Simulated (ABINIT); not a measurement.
# Excitons of ZnSe (Stilleite) on ever denser meshes

Aim: follow the lowest exciton of ZnSe (Stilleite) as the mesh is refined.

Calculated with ABINIT 10.8.3; PBE and many-body steps on it, plane waves.

This is a report of a sequence of runs, with most program output left out.

### Step 1. The structure

Symmetry: F-43m, No. 216, cubic system. The conventional cell has a = 5.668 Å, b = 5.668 Å, c = 5.668 Å, α = 90.00°, β = 90.00°, γ = 90.00°. Nearest to Zn lie 4 Se at 2.45 Å. Se has 4 Zn at 2.45 Å nearest. Farther neighbours and most contacts between anions are not listed.

The cell and positions come from the Crystallography Open Database and are kept as given unless a step says otherwise.

### Step 2. Empty states on the mesh, 4×4×4 mesh, 133 bands

This step: ABINIT 10.8.3; DFT, PBE, plane waves, norm-conserving pseudopotentials.

The sums over transitions need many empty states on a uniform mesh; this step solves for them.

The input, run.abi:

```
acell 3*1.0 Angstrom
rprim 
  -0.000000000000 2.833800000000 2.833800000000
  2.833800000000 -0.000000000000 2.833800000000
  2.833800000000 2.833800000000 0.000000000000
ntypat 2
znucl 30 34
natom 2
typat 1 2
xred 
  0.000000000000 0.000000000000 0.000000000000
  0.250000000000 0.250000000000 0.250000000000
pp_dirpath "pseudos"
pseudos "Zn.upf, Se.upf"
ecut 48
ngkpt 4 4 4
nshiftk 1
shiftk 0 0 0
kptopt 1
chksymbreak 0
irdden 1
istwfk *1
nband 133
prtvol 0
optdriver 6
gwr_task "HDIAGO"
paral_kgb 0
occopt 1
indata_prefix "in"
outdata_prefix "out"
tmpdata_prefix "tmp"
```

Launch:

```bash
$ OMP_NUM_THREADS=1 mpirun -n 8 abinit run.abi > log
```

Wall time 84 s (8 MPI ranks of Arm Neoverse V1, shared host); peak memory 11 GiB; 11 min of CPU time.

Numbers from this step:

```yaml
gap: 1.289 eV
k_of_the_valence_top: 0, 0, 0
k_of_the_conduction_bottom: 0, 0, 0
least_direct_gap: 1.289 eV
k_points_computed: 8
lowest_point_of_the_top_converged_band_above_the_valence_top: 88.1294 eV
```

On this mesh the gap is 1.289 eV.

The density comes from a self-consistent run that is not shown.

### Step 3. Screening, 4×4×4 mesh, 125 bands, screening to 163.3 eV

The RPA dielectric matrix is built and inverted for each q.

This step: RPA screening on PBE, plane waves, norm-conserving pseudopotentials.

Edit run.abi of step 2 so:

```diff
@@ -20,10 +20,11 @@
 chksymbreak 0
-irdden 1
 istwfk *1
-nband 133
-prtvol 0
-optdriver 6
-gwr_task "HDIAGO"
-paral_kgb 0
 occopt 1
+irdwfk 1
+optdriver 3
+nband 125
+ecuteps 6
+inclvkb 2
+awtr 1
+symchi 1
 indata_prefix "in"
```

Wall time 30 s (8 MPI ranks); peak memory 2 GiB; 4 min of CPU time.

Numbers from this step:

```
ε∞ with local fields, on this mesh, along the program's q direction : 13.53
the same without local fields                                       : 14.47
plasma frequency                                                    : 36.51 eV
plane waves in the screening matrix                                 : 181
```

Local fields lower ε∞ by 7 %. On a Γ-centred mesh this coarse the value itself is usually too large, while a short band sum pulls it down.

### Step 4. Self-energy, 4×4×4 mesh, 125 bands, screening to 163.3 eV

The self-energy is evaluated for the states that the input lists, and the levels follow from it, in one-shot runs by the linearised quasiparticle equation.

This step: G0W0 on PBE, plane waves, norm-conserving pseudopotentials.

Edit run.abi of step 3 so:

```diff
@@ -23,8 +23,15 @@
 irdwfk 1
-optdriver 3
+optdriver 4
 nband 125
+gwcalctyp 0
+ecutsigx 48
+symsigma 1
+nkptgw 1
+kptgw 
+  0.0000000000 0.0000000000 0.0000000000
+bdgw 
+  20 26
 ecuteps 6
-inclvkb 2
-awtr 1
-symchi 1
+irdscr 1
+ppmodel 1
 indata_prefix "in"
```

It took 4.9 s on 8 MPI ranks; peak memory 1.6 GiB.

This step gave:

| Item | Value |
| --- | --- |
| G0W0 gap on the points computed | 2.009 eV |
| starting gap on the mesh | 1.289 eV |
| k of the valence top | 0, 0, 0 |
| k of the conduction bottom | 0, 0, 0 |
| least direct G0W0 gap on the computed points | 2.009 eV |

The gap on the mesh goes from 1.29 eV to 2.01 eV, a correction of +0.72 eV.

The gap opens by 0.720 eV; the next steps shift the empty bands rigidly by 0.720 eV.

### Step 5. Dielectric constant by perturbation theory

The response to a uniform field gives ε∞, a yardstick for the screening that GW builds on its mesh.

This step: DFT, PBE, linear response to an electric field, plane waves, norm-conserving pseudopotentials.

The input, run.abi:

```
acell 3*1.0 Angstrom
rprim 
  -0.000000000000 2.833800000000 2.833800000000
  2.833800000000 -0.000000000000 2.833800000000
  2.833800000000 2.833800000000 0.000000000000
ntypat 2
znucl 30 34
natom 2
typat 1 2
xred 
  0.000000000000 0.000000000000 0.000000000000
  0.250000000000 0.250000000000 0.250000000000
pp_dirpath "pseudos"
pseudos "Zn.upf, Se.upf"
ecut 48
ngkpt 8 8 8
nshiftk 1
shiftk 0.5 0.5 0.5
chksymbreak 0
ndtset 3
nband 22
occopt 1
istwfk *1
nstep 60
tolwfr1 1e-18
iscf2 -3
rfelfd2 2
kptopt2 2
getwfk2 1
tolwfr2 1e-18
rfelfd3 3
kptopt3 2
getwfk3 1
getddk3 2
tolvrs3 1e-08
rfdir 1 1 1
nqpt2 1
nqpt3 1
qpt 0 0 0
prtwf3 0
prtden 0
optforces1 0
optstress1 0
kptopt1 1
indata_prefix "in"
outdata_prefix "out"
tmpdata_prefix "tmp"
```

Run time: 15 min. Hardware: 8 MPI ranks; peak memory 2.1 GiB; 2 h of CPU time.

The field response gives a mean ε∞ of 7.39, which the model screening below takes as its input.

### Step 6. Excitons

Light makes an electron and a hole together. The Bethe-Salpeter equation adds their screened attraction and their exchange, in a window of bands around the gap.

This step: Bethe-Salpeter equation on PBE with a scissors shift, plane waves, norm-conserving pseudopotentials.

The input, run.abi:

```
acell 3*1.0 Angstrom
rprim 
  -0.000000000000 2.833800000000 2.833800000000
  2.833800000000 -0.000000000000 2.833800000000
  2.833800000000 2.833800000000 0.000000000000
ntypat 2
znucl 30 34
natom 2
typat 1 2
xred 
  0.000000000000 0.000000000000 0.000000000000
  0.250000000000 0.250000000000 0.250000000000
pp_dirpath "pseudos"
pseudos "Zn.upf, Se.upf"
ecut 48
ngkpt 4 4 4
nshiftk 1
shiftk 0 0 0
kptopt 1
chksymbreak 0
istwfk *1
occopt 1
irdwfk 1
optdriver 99
bs_calctype 1
mbpt_sciss 0.720 eV
bs_loband 20
nband 24
bs_exchange_term 1
bs_coulomb_term 11
bs_coupling 0
bs_algorithm 1
bs_freq_mesh 0 5 0.05 eV
zcut 0.1 eV
ecuteps 3
ecutwfn 24
inclvkb 2
irdscr 1
indata_prefix "in"
outdata_prefix "out"
tmpdata_prefix "tmp"
```

Run time: 5.1 s. Hardware: 8 MPI ranks; peak memory 0.64 GiB.

Numbers from this step:

```yaml
direct_gap_of_the_transition_levels: 2.009 eV
transitions_in_the_window: 384
first_strong_exciton_over_a_fiftieth_of_the_strongest_listed: 1.802 eV
lowest_state: 1.802 eV
binding_of_the_lowest_state_below_the_direct_gap: 0.2075 eV
coulomb_term_of_one_mesh_cell: 0.2117 eV
```

The binding is 0.98 times the screened Coulomb term of one mesh cell (0.21 eV), so it is not shown settled.

The lowest state lies at 1.802 eV, 0.207 eV under the direct gap.

Lines within 3 meV are set at the lowest of them, and the highest group, which the list may cut short, is left out. Lines of the exciton spectrum (strongest = 100):

| position (eV) | lines merged | oscillator strength, relative |
| --- | --- | --- |
| 1.802 | 3 | 100 |
| 3.615 | 1 | 42 |
| 3.630 | 2 | 76 |
| 3.715 | 1 | 0.0 |
| 3.721 | 2 | 0.3 |
| 3.741 | 2 | 0.3 |

Mean over the three Cartesian directions of q; broadening 0.1 eV; transition window only. Limits: finite bands, cutoff and mesh; no spin-orbit coupling; coarse k mesh; exciton not shown settled in the k mesh. The ε₂ by photon energy; read off at these points:

| photon energy (eV) | BSE | no electron-hole interaction | Kohn-Sham, no shift |
| --- | --- | --- | --- |
| 0.00 | 0 | 0 | 0 |
| 0.15 | 0.0558 | 0.0349 | 0.117 |
| 0.25 | 0.095 | 0.0591 | 0.204 |
| 0.40 | 0.160 | 0.0986 | 0.366 |
| 0.55 | 0.239 | 0.144 | 0.603 |
| 0.70 | 0.341 | 0.200 | 1.00 |
| 0.80 | 0.430 | 0.246 | 1.47 |
| 0.95 | 0.616 | 0.335 | 2.97 |
| 1.10 | 0.917 | 0.465 | 8.13 |
| 1.20 | 1.24 | 0.588 | 20.7 |
| 1.35 | 2.15 | 0.879 | 26.8 |
| 1.50 | 4.49 | 1.44 | 6.87 |
| 1.60 | 8.87 | 2.16 | 3.61 |
| 1.75 | 35.2 | 4.89 | 1.87 |
| 1.80 | 44.7 | 6.99 | 1.59 |
| 1.90 | 22.9 | 17.0 | 1.24 |
| 2.05 | 6.46 | 31.6 | 0.988 |
| 2.15 | 3.66 | 12.4 | 0.926 |
| 2.30 | 2.06 | 4.08 | 0.942 |
| 2.45 | 1.46 | 2.04 | 1.09 |
| 2.55 | 1.29 | 1.50 | 1.28 |
| 2.70 | 1.23 | 1.11 | 1.83 |
| 2.85 | 1.37 | 0.961 | 3.12 |
| 2.95 | 1.59 | 0.945 | 5.13 |
| 3.10 | 2.27 | 1.02 | 15.6 |
| 3.25 | 3.93 | 1.26 | 38.4 |
| 3.40 | 9.20 | 1.75 | 26.1 |
| 3.50 | 21.2 | 2.39 | 14.3 |
| 3.65 | 50.2 | 4.61 | 4.83 |
| 3.80 | 15.6 | 13.0 | 2.55 |
| 3.90 | 12.0 | 32.2 | 1.94 |
| 4.05 | 6.14 | 27.5 | 1.53 |
| 4.20 | 2.79 | 17.0 | 1.42 |
| 4.30 | 2.04 | 7.52 | 1.46 |
| 4.45 | 1.54 | 3.31 | 1.73 |
| 4.60 | 1.38 | 2.04 | 2.39 |
| 4.75 | 1.44 | 1.57 | 4.02 |
| 4.85 | 1.61 | 1.45 | 6.70 |
| 5.00 | 2.18 | 1.46 | 20.9 |

### Step 7. Model screening

Edit run.abi of step 6 so:

```diff
@@ -27,5 +27,5 @@
 bs_loband 20
-nband 24
+nband 23
 bs_exchange_term 1
-bs_coulomb_term 11
+bs_coulomb_term 21
 bs_coupling 0
@@ -37,3 +37,4 @@
 inclvkb 2
-irdscr 1
+mdf_epsinf 7.39
+irdden 1
 indata_prefix "in"
```

Run time: 3.5 s. Hardware: 8 MPI ranks; peak memory 0.64 GiB; 27 s of CPU time.

This step gave:

| Item | Value |
| --- | --- |
| direct gap of the transition levels | 2.009 eV |
| transitions in the window | 192 |
| first strong exciton (over a fiftieth of the strongest listed) | 1.637 eV |
| lowest state | 1.637 eV |
| binding of the lowest state below the direct gap | 0.3719 eV |
| Coulomb term of one mesh cell | 0.3874 eV |

The binding is 0.96 times the screened Coulomb term of one mesh cell (0.39 eV), so it is not shown settled.

The lowest state lies at 1.637 eV, 0.372 eV under the direct gap.

### Step 8. Empty states on the mesh, 6×6×6 mesh, 34 bands

This step: DFT, PBE, plane waves, norm-conserving pseudopotentials.

The input, run.abi:

```
acell 3*1.0 Angstrom
rprim 
  -0.000000000000 2.833800000000 2.833800000000
  2.833800000000 -0.000000000000 2.833800000000
  2.833800000000 2.833800000000 0.000000000000
ntypat 2
znucl 30 34
natom 2
typat 1 2
xred 
  0.000000000000 0.000000000000 0.000000000000
  0.250000000000 0.250000000000 0.250000000000
pp_dirpath "pseudos"
pseudos "Zn.upf, Se.upf"
ecut 48
ngkpt 6 6 6
nshiftk 1
shiftk 0 0 0
kptopt 1
chksymbreak 0
iscf -2
irdden 1
istwfk *1
nband 34
nbdbuf 4
tolwfr 1e-09
nstep 60
prtvol 0
indata_prefix "in"
outdata_prefix "out"
tmpdata_prefix "tmp"
```

Wall time 7.8 s (8 MPI ranks); peak memory 0.55 GiB.

This step gave:

| Property | Result |
| --- | --- |
| gap | 1.288 eV |
| k of the valence top | 0, 0, 0 |
| k of the conduction bottom | 0, 0, 0 |
| least direct gap | 1.288 eV |
| k points computed | 16 |
| lowest point of the top converged band, above the valence top | 12.58 eV |

On this mesh the gap is 1.288 eV.

### Step 9. k mesh (6×6×6)

This step: Bethe-Salpeter equation on PBE with a scissors shift, plane waves, norm-conserving pseudopotentials.

Edit run.abi of step 8 so:

```diff
@@ -20,10 +20,21 @@
 chksymbreak 0
-iscf -2
+istwfk *1
+occopt 1
+irdwfk 1
+optdriver 99
+bs_calctype 1
+mbpt_sciss 0.720 eV
+bs_loband 20
+nband 23
+bs_exchange_term 1
+bs_coulomb_term 21
+bs_coupling 0
+bs_algorithm 1
+bs_freq_mesh 0 5 0.05 eV
+zcut 0.1 eV
+ecuteps 3
+ecutwfn 24
+inclvkb 2
+mdf_epsinf 7.39
 irdden 1
-istwfk *1
-nband 34
-nbdbuf 4
-tolwfr 1e-09
-nstep 60
-prtvol 0
 indata_prefix "in"
```

Wall time 10 s (8 MPI ranks); peak memory 0.87 GiB; 82 s of CPU time.

Numbers from this step:

- direct gap of the transition levels: 2.009 eV
- transitions in the window: 648
- first strong exciton (over a fiftieth of the strongest listed): 1.750 eV
- lowest state: 1.750 eV
- binding of the lowest state below the direct gap: 0.2588 eV
- Coulomb term of one mesh cell: 0.2583 eV

The binding is 1.0 times the screened Coulomb term of one mesh cell (0.26 eV), so it is not shown settled.

The lowest state lies at 1.750 eV, 0.259 eV under the direct gap.

The window of bands is narrower than in the first exciton run, so this row is not like for like with it.

### Step 10. Empty states on the mesh, 8×8×8 mesh, 34 bands

This step: DFT, PBE, plane waves, norm-conserving pseudopotentials.

The input, run.abi:

```
acell 3*1.0 Angstrom
rprim 
  -0.000000000000 2.833800000000 2.833800000000
  2.833800000000 -0.000000000000 2.833800000000
  2.833800000000 2.833800000000 0.000000000000
ntypat 2
znucl 30 34
natom 2
typat 1 2
xred 
  0.000000000000 0.000000000000 0.000000000000
  0.250000000000 0.250000000000 0.250000000000
pp_dirpath "pseudos"
pseudos "Zn.upf, Se.upf"
ecut 48
ngkpt 8 8 8
nshiftk 1
shiftk 0 0 0
kptopt 1
chksymbreak 0
iscf -2
irdden 1
istwfk *1
nband 34
nbdbuf 4
tolwfr 1e-09
nstep 60
prtvol 0
indata_prefix "in"
outdata_prefix "out"
tmpdata_prefix "tmp"
```

Wall time 13 s (8 MPI ranks); peak memory 0.59 GiB; 1.7 min of CPU time.

Numbers from this step:

| Item | Value |
| --- | --- |
| gap | 1.288 eV |
| k of the valence top | 0, 0, 0 |
| k of the conduction bottom | 0, 0, 0 |
| least direct gap | 1.288 eV |
| k points computed | 29 |
| lowest point of the top converged band, above the valence top | 12.46 eV |

On this mesh the gap is 1.288 eV.

### Step 11. k mesh (8×8×8)

This step: Bethe-Salpeter equation on PBE with a scissors shift, plane waves, norm-conserving pseudopotentials.

Edit run.abi of step 10 so:

```diff
@@ -20,10 +20,21 @@
 chksymbreak 0
-iscf -2
+istwfk *1
+occopt 1
+irdwfk 1
+optdriver 99
+bs_calctype 1
+mbpt_sciss 0.720 eV
+bs_loband 20
+nband 23
+bs_exchange_term 1
+bs_coulomb_term 21
+bs_coupling 0
+bs_algorithm 1
+bs_freq_mesh 0 5 0.05 eV
+zcut 0.1 eV
+ecuteps 3
+ecutwfn 24
+inclvkb 2
+mdf_epsinf 7.39
 irdden 1
-istwfk *1
-nband 34
-nbdbuf 4
-tolwfr 1e-09
-nstep 60
-prtvol 0
 indata_prefix "in"
```

It took 50 s on 8 MPI ranks; peak memory 1.3 GiB; 6.6 min of CPU time.

This step gave:

```yaml
direct_gap_of_the_transition_levels: 2.009 eV
transitions_in_the_window: 1536
first_strong_exciton_over_a_fiftieth_of_the_strongest_listed: 1.812 eV
lowest_state: 1.812 eV
binding_of_the_lowest_state_below_the_direct_gap: 0.1964 eV
coulomb_term_of_one_mesh_cell: 0.1937 eV
```

The binding is 1.0 times the screened Coulomb term of one mesh cell (0.19 eV), so it is not shown settled.

The lowest state lies at 1.812 eV, 0.196 eV under the direct gap.

Mean over the three Cartesian directions of q; broadening 0.1 eV; transition window only. Limits: finite bands, cutoff and mesh; no spin-orbit coupling; exciton not shown settled in the k mesh. ε₂ against photon energy; read off at these points:

| photon energy (eV) | BSE | no electron-hole interaction | Kohn-Sham, no shift |
| --- | --- | --- | --- |
| 0.00 | 0 | 0 | 0 |
| 0.15 | 0.0123 | 0.0084 | 0.0219 |
| 0.25 | 0.0209 | 0.0142 | 0.0377 |
| 0.40 | 0.0346 | 0.0233 | 0.0656 |
| 0.55 | 0.0503 | 0.0334 | 0.103 |
| 0.70 | 0.0692 | 0.0451 | 0.163 |
| 0.80 | 0.0846 | 0.0541 | 0.228 |
| 0.95 | 0.115 | 0.0706 | 0.427 |
| 1.10 | 0.159 | 0.0927 | 1.09 |
| 1.20 | 0.204 | 0.113 | 2.67 |
| 1.35 | 0.32 | 0.156 | 3.46 |
| 1.50 | 0.600 | 0.234 | 0.988 |
| 1.60 | 1.09 | 0.331 | 0.607 |
| 1.75 | 4.05 | 0.684 | 0.445 |
| 1.80 | 5.50 | 0.951 | 0.437 |
| 1.90 | 3.25 | 2.22 | 0.466 |
| 2.05 | 1.03 | 4.05 | 0.647 |
| 2.15 | 0.697 | 1.68 | 0.963 |
| 2.30 | 0.576 | 0.668 | 2.65 |
| 2.45 | 0.670 | 0.465 | 6.16 |
| 2.55 | 0.872 | 0.451 | 2.86 |
| 2.70 | 1.76 | 0.546 | 1.34 |
| 2.85 | 6.03 | 0.886 | 1.35 |
| 2.90 | 8.43 | 1.14 | 1.54 |
| 2.95 | 7.98 | 1.54 | 1.87 |
| 3.10 | 2.57 | 5.38 | 4.91 |
| 3.25 | 1.69 | 3.38 | 10.4 |
| 3.40 | 2.27 | 1.42 | 9.60 |
| 3.50 | 3.90 | 1.25 | 5.02 |
| 3.65 | 11.9 | 1.73 | 2.41 |
| 3.70 | 13.8 | 2.18 | 2.28 |
| 3.80 | 11.7 | 4.22 | 2.68 |
| 3.90 | 9.63 | 8.23 | 4.64 |
| 4.05 | 3.79 | 10.1 | 7.29 |
| 4.20 | 2.69 | 5.86 | 10.1 |
| 4.30 | 3.48 | 3.05 | 10.1 |
| 4.45 | 9.38 | 2.30 | 10.1 |
| 4.50 | 10.3 | 2.52 | 9.24 |
| 4.60 | 7.78 | 4.05 | 5.59 |
| 4.75 | 10.7 | 7.62 | 3.54 |
| 4.85 | 8.35 | 7.48 | 4.38 |
| 5.00 | 7.52 | 10.7 | 7.93 |

The window of bands is narrower than in the first exciton run, so this row is not like for like with it.

### Step 12. Empty states on the mesh, 10×10×10 mesh, 34 bands

This step: DFT, PBE, plane waves, norm-conserving pseudopotentials.

The input, run.abi:

```
acell 3*1.0 Angstrom
rprim 
  -0.000000000000 2.833800000000 2.833800000000
  2.833800000000 -0.000000000000 2.833800000000
  2.833800000000 2.833800000000 0.000000000000
ntypat 2
znucl 30 34
natom 2
typat 1 2
xred 
  0.000000000000 0.000000000000 0.000000000000
  0.250000000000 0.250000000000 0.250000000000
pp_dirpath "pseudos"
pseudos "Zn.upf, Se.upf"
ecut 48
ngkpt 10 10 10
nshiftk 1
shiftk 0 0 0
kptopt 1
chksymbreak 0
iscf -2
irdden 1
istwfk *1
nband 34
nbdbuf 4
tolwfr 1e-09
nstep 60
prtvol 0
indata_prefix "in"
outdata_prefix "out"
tmpdata_prefix "tmp"
```

Run time: 18 s. Hardware: 8 MPI ranks; peak memory 0.63 GiB; 2.3 min of CPU time.

This step gave:

```yaml
gap: 1.288 eV
k_of_the_valence_top: 0, 0, 0
k_of_the_conduction_bottom: 0, 0, 0
least_direct_gap: 1.288 eV
k_points_computed: 47
lowest_point_of_the_top_converged_band_above_the_valence_top: 12.57 eV
```

On this mesh the gap is 1.288 eV.

### Step 13. k mesh (10×10×10)

This step: Bethe-Salpeter equation on PBE with a scissors shift, plane waves, norm-conserving pseudopotentials.

Edit run.abi of step 12 so:

```diff
@@ -20,10 +20,21 @@
 chksymbreak 0
-iscf -2
+istwfk *1
+occopt 1
+irdwfk 1
+optdriver 99
+bs_calctype 1
+mbpt_sciss 0.720 eV
+bs_loband 20
+nband 23
+bs_exchange_term 1
+bs_coulomb_term 21
+bs_coupling 0
+bs_algorithm 1
+bs_freq_mesh 0 5 0.05 eV
+zcut 0.1 eV
+ecuteps 3
+ecutwfn 24
+inclvkb 2
+mdf_epsinf 7.39
 irdden 1
-istwfk *1
-nband 34
-nbdbuf 4
-tolwfr 1e-09
-nstep 60
-prtvol 0
 indata_prefix "in"
```

The job ended after 3.7 min (8 MPI ranks; peak memory 2 GiB; 30 min of CPU time).

This step gave:

```
direct gap of the transition levels                            : 2.009 eV
transitions in the window                                      : 3000
first strong exciton (over a fiftieth of the strongest listed) : 1.851 eV
lowest state                                                   : 1.851 eV
binding of the lowest state below the direct gap               : 0.1580 eV
Coulomb term of one mesh cell                                  : 0.1550 eV
```

The binding is 1.0 times the screened Coulomb term of one mesh cell (0.15 eV), so it is not shown settled.

The lowest state lies at 1.851 eV, 0.158 eV under the direct gap.

[end of part 1 of 2]

[Paths, hosts, dates, memory and timing lines, banners, echoed tables and standing remarks are left out of the program output.]

[Logs are printed without paths, hosts, clocks, repeated set-up lines and the standing remarks that a program may print on its own settings, such as how far it seeks lower states.]

[Runs of the session that timed out or met a known fault of the program may be left out.]

[Hosts, paths, dates, database ids (printed as entryN), source tags and the programs' standing remarks are cut or masked in the printed files.]

[G0W0 gaps are taken among the corrected bands and points alone; a level outside them can change the order at an edge.]

[Where the unnamed code stands beside ABINIT at settings called matched, ABINIT's density can come from a denser mesh and the files from another edition; pairs whose starting gaps differed by over 0.03 eV were left out, so agreement reads better than it is.]
